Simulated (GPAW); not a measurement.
# Optical response of BaZrO3, part 2 of 2

Wanted: where BaZrO3 starts to absorb, how strongly, and its refractive index.

GPAW 26.7.0; DFT, PBE, plane-wave PAW (GPAW data sets), scalar-relativistic, RPA, optical limit.

So far. Step 2 (Ground state): There is a gap, 3.31 eV on this mesh (points off the mesh can give less), so no carriers' term is needed.

## (4) Dielectric function, RPA

Local fields let the induced charge screen the field inside the cell, which as a rule lowers ε, most along directions where the density is uneven.

This step: DFT, PBE, plane-wave PAW (GPAW data sets), scalar-relativistic, RPA, optical limit (GPAW 26.7.0).

Input file df.py:

```python
from gpaw.response.df import DielectricFunction

df = DielectricFunction('full.gpw', frequencies={'type': 'nonlinear', 'domega0': 0.03, 'omega2': 8},
                        ecut=50,
                        eta=0.15,
                        nbands=55,
                        txt='df.txt')
for direction in ['x']:
    df.get_dielectric_function(xc='RPA', direction=direction, filename=f'df_{direction}.csv')
```

On the command line:

```
> OMP_NUM_THREADS=1 python df.py
```

Numbers of over 12 decimals in the logs are rounded to 6 here.

The log of the run:

```text
Using integrator: PointIntegrator
NonLinearFrequencyDescriptor(from 0.000 to 77.986 eV, 517 points)
Nonperiodic BCs:  [False False False]
Using integrator: PointIntegrator
NonLinearFrequencyDescriptor(from 0.000 to 77.986 eV, 517 points)
Nonperiodic BCs:  [False False False]

Calculating chi0 body with:
    Ground state adapter containing:
    Number of spins: 1
    Number of kpoints: 343
    Number of irreducible kpoints: 20
    Number of completely occupied states: 20
    Number of partially occupied states: 20

    Linear response parametrization:
    q_c: [0.0, 0.0, 0.0]
    Number of frequency points: 517
    Planewave cutoff: 50.0
    Number of bands: 55
    Number of planewaves: 57
    Broadening (eta): 0.15

Integrating chi0 body.

Symmetries of q_c:
    Direct symmetries (Uq -> q): 48
    Indirect symmetries (TUq -> q): 0
In total 48 allowed symmetries.

20 groups of equivalent kpoints. 94.169096% reduction.

Integral kind: spectral function

Calculating chi0 optical extensions with:
    Ground state adapter containing:
    Number of spins: 1
    Number of kpoints: 343
    Number of irreducible kpoints: 20
    Number of completely occupied states: 20
    Number of partially occupied states: 20

    Linear response parametrization:
    Number of frequency points: 517
    Planewave cutoff: 50.0
    Number of bands: 55
    Number of planewaves: 57
    Broadening (eta): 0.15
Integrating chi0 head and wings.

Symmetries of q_c:
    Direct symmetries (Uq -> q): 48
    Indirect symmetries (TUq -> q): 0
In total 48 allowed symmetries.

20 groups of equivalent kpoints. 94.169096% reduction.

Integral kind: spectral function wings
```

Elapsed: 13 s, on 1 thread of Arm Neoverse V1, shared host; peak memory 0.35 GiB.

Read-outs, printed or worked out from the files:

* electronic dielectric constant ε∞, mean over x, y and z (by symmetry where fewer were run): 4.595
* main peak of Im epsilon, first axis: 6.223 eV

The Im ε, E ∥ x has structure finer than the step of the table below, so its rows give means over 0.5 eV, whole bins alone (the curve runs from 0 to 14.0 eV). Peaks (eV: height): 6.23: 7.41, 7.85: 6.18, 9.35: 5.89.

Values under the direct gap are tails of Lorentzian lines. The Im ε, E ∥ x by photon energy; means over each step:

```
photon energy (eV)  Im ε, E ∥ x
               0.5       0.0103
               1.0       0.0215
               1.5       0.0350
               2.0       0.0529
               2.5       0.0804
               3.0        0.140
               3.5        0.365
               4.0        0.801
               4.5         1.90
               5.0         3.27
               5.5         3.84
               6.0         6.21
               6.5         6.38
               7.0         3.83
               7.5         4.29
               8.0         5.73
               8.5         4.08
               9.0         4.59
               9.5         5.50
              10.0         4.75
              10.5         3.83
              11.0         2.20
              11.5         1.60
              12.0         1.03
              12.5        0.849
              13.0        0.965
              13.5         1.58
```

The Re ε, E ∥ x by photon energy:

```
photon energy (eV)  Re ε, E ∥ x
               0.0         4.59
               0.5         4.61
               1.0         4.66
               1.5         4.76
               2.0         4.90
               2.5         5.11
               3.0         5.45
               3.5         5.95
               4.0         6.57
               4.5         7.32
               5.0         6.12
               5.5         7.38
               6.0         6.39
               6.5         2.41
               7.0         2.72
               7.5         3.72
               8.0         1.96
               8.5         1.49
               9.0         2.78
               9.5        0.476
              10.0      -0.0847
              10.5        -1.29
              11.0        -1.54
              11.5       -0.745
              12.0       -0.339
              12.5        0.298
              13.0        0.839
              13.5        0.869
```

The refractive index n and extinction k by photon energy:

| photon energy (eV) | n | k |
| --- | --- | --- |
| 0.0 | 2.14 | 0 |
| 0.5 | 2.15 | 0.00238 |
| 1.0 | 2.16 | 0.00496 |
| 1.5 | 2.18 | 0.00798 |
| 2.0 | 2.21 | 0.0119 |
| 2.5 | 2.26 | 0.0176 |
| 3.0 | 2.33 | 0.0286 |
| 3.5 | 2.44 | 0.0783 |
| 4.0 | 2.57 | 0.154 |
| 4.5 | 2.73 | 0.341 |
| 5.0 | 2.56 | 0.672 |
| 5.5 | 2.80 | 0.660 |
| 6.0 | 2.76 | 1.10 |
| 6.5 | 2.20 | 1.56 |
| 7.0 | 1.91 | 0.959 |
| 7.5 | 2.16 | 0.964 |
| 8.0 | 2.03 | 1.47 |
| 8.5 | 1.71 | 1.19 |
| 9.0 | 2.01 | 1.12 |
| 9.5 | 1.75 | 1.61 |
| 10.0 | 1.55 | 1.58 |
| 10.5 | 1.22 | 1.66 |
| 11.0 | 0.733 | 1.44 |
| 11.5 | 0.748 | 1.14 |
| 12.0 | 0.600 | 0.835 |
| 12.5 | 0.778 | 0.554 |
| 13.0 | 1.03 | 0.462 |
| 13.5 | 1.17 | 0.703 |

The Im ε, E ∥ x has structure finer than the step of the table below, so its rows give means over 0.5 eV, whole bins alone (the curve runs from 0 to 14.0 eV). Peaks (eV: height): without local fields 4.89: 4.03, 6.18: 7.09, 7.85: 6.36, 9.28: 6.28, 13.51: 1.77; with local fields 6.23: 7.41, 7.85: 6.18, 9.35: 5.89.

Values under the direct gap are tails of Lorentzian lines. Im ε, E ∥ x against photon energy; means over each step:

| photon energy (eV) | without local fields | with local fields |
| --- | --- | --- |
| 0.5 | 0.0109 | 0.0103 |
| 1.0 | 0.0227 | 0.0215 |
| 1.5 | 0.0371 | 0.0350 |
| 2.0 | 0.0563 | 0.0529 |
| 2.5 | 0.0862 | 0.0804 |
| 3.0 | 0.152 | 0.140 |
| 3.5 | 0.411 | 0.365 |
| 4.0 | 0.924 | 0.801 |
| 4.5 | 2.20 | 1.90 |
| 5.0 | 3.58 | 3.27 |
| 5.5 | 4.20 | 3.84 |
| 6.0 | 6.22 | 6.21 |
| 6.5 | 5.67 | 6.38 |
| 7.0 | 3.52 | 3.83 |
| 7.5 | 4.34 | 4.29 |
| 8.0 | 5.92 | 5.73 |
| 8.5 | 4.38 | 4.08 |
| 9.0 | 4.97 | 4.59 |
| 9.5 | 5.75 | 5.50 |
| 10.0 | 4.88 | 4.75 |
| 10.5 | 3.83 | 3.83 |
| 11.0 | 2.20 | 2.20 |
| 11.5 | 1.64 | 1.60 |
| 12.0 | 1.03 | 1.03 |
| 12.5 | 0.866 | 0.849 |
| 13.0 | 1.01 | 0.965 |
| 13.5 | 1.68 | 1.58 |

The loss function −Im 1/ε at q → 0, E ∥ x has structure finer than the step of the table below, so its rows give means over 0.5 eV, whole bins alone (the curve runs from 0 to 14.0 eV). Peaks (eV: height): 12.26: 1.16.

Values under the direct gap are tails of Lorentzian lines. Table of loss function −Im 1/ε at q → 0, E ∥ x by energy loss; means over each step:

| energy loss (eV) | loss function −Im 1/ε at q → 0, E ∥ x |
| --- | --- |
| 0.5 | 4.8e-4 |
| 1.0 | 9.9e-4 |
| 1.5 | 0.00154 |
| 2.0 | 0.00220 |
| 2.5 | 0.00306 |
| 3.0 | 0.00464 |
| 3.5 | 0.0102 |
| 4.0 | 0.0181 |
| 4.5 | 0.0326 |
| 5.0 | 0.0628 |
| 5.5 | 0.0578 |
| 6.0 | 0.0818 |
| 6.5 | 0.141 |
| 7.0 | 0.182 |
| 7.5 | 0.135 |
| 8.0 | 0.155 |
| 8.5 | 0.217 |
| 9.0 | 0.172 |
| 9.5 | 0.179 |
| 10.0 | 0.208 |
| 10.5 | 0.231 |
| 11.0 | 0.328 |
| 11.5 | 0.510 |
| 12.0 | 0.891 |
| 12.5 | 1.04 |
| 13.0 | 0.605 |
| 13.5 | 0.480 |

Optical constants at common wavelengths, from n + ik = √ε:

```csv
wavelength (nm),n,k,R (%),1/α
1550,2.15,0.004,13.4,32 µm
800,2.18,0.008,13.8,7.7 µm
532,2.24,0.015,14.7,2.8 µm
450,2.29,0.022,15.4,1.6 µm
405,2.35,0.031,16.2,1.0 µm
365,2.42,0.063,17.3,464 nm
248,2.56,0.672,22.0,29 nm
```

Below the direct gap, k and the depth come from the tails of the Lorentzian lines, not from transitions.

Rows near the edge hang on the gap, which this functional as a rule makes too small, and phonon-assisted absorption is left out.

## (5) Outcome

| Item | Value |
| --- | --- |
| electronic dielectric constant ε∞, mean over x, y and z (by symmetry where fewer were run) (RPA) | 4.59 |
| main peak of Im epsilon, first axis | 6.22 eV |

What this shows: At this level (PBE, RPA) BaZrO3 has ε∞ = 4.59 and n = 2.15 at 1550 nm, and Im ε peaks at 6.2 eV. On the mesh the gap is 3.26 eV and the least direct gap 3.40 eV, so on this mesh the band edges lie at different points. Local fields change the static value along x from 4.81 to 4.59 (-5 %). Distinct maxima of Im ε, read by a parabola through the highest points, lie at 6.22 eV (7.4), 7.87 eV (6.2), 9.33 eV (5.9) and 10.06 eV (5.0). Excitons and phonon-assisted transitions are missing; PBE gaps are as a rule too small, which pulls the onset down and ε∞ up. Spin-orbit coupling is left out although heavy atoms are present. The sum runs over mesh points, so small or evenly spaced maxima can still be ripples of the mesh. In this version of GPAW the matrix elements of the optical limit are incomplete, which can lower ε − 1 by up to a tenth where first-row anions or d states rule, and shift it by more in d metals.

[Machine, clock and banner lines and Python warnings are left out of the logs.]

[Logs are printed without paths, hosts, clocks, repeated set-up lines and the standing remarks that a program may print on its own settings, such as how far it seeks lower states.]

[Hosts, paths, dates, database ids (printed as entryN), source tags and the programs' standing remarks are cut or masked in the printed files.]
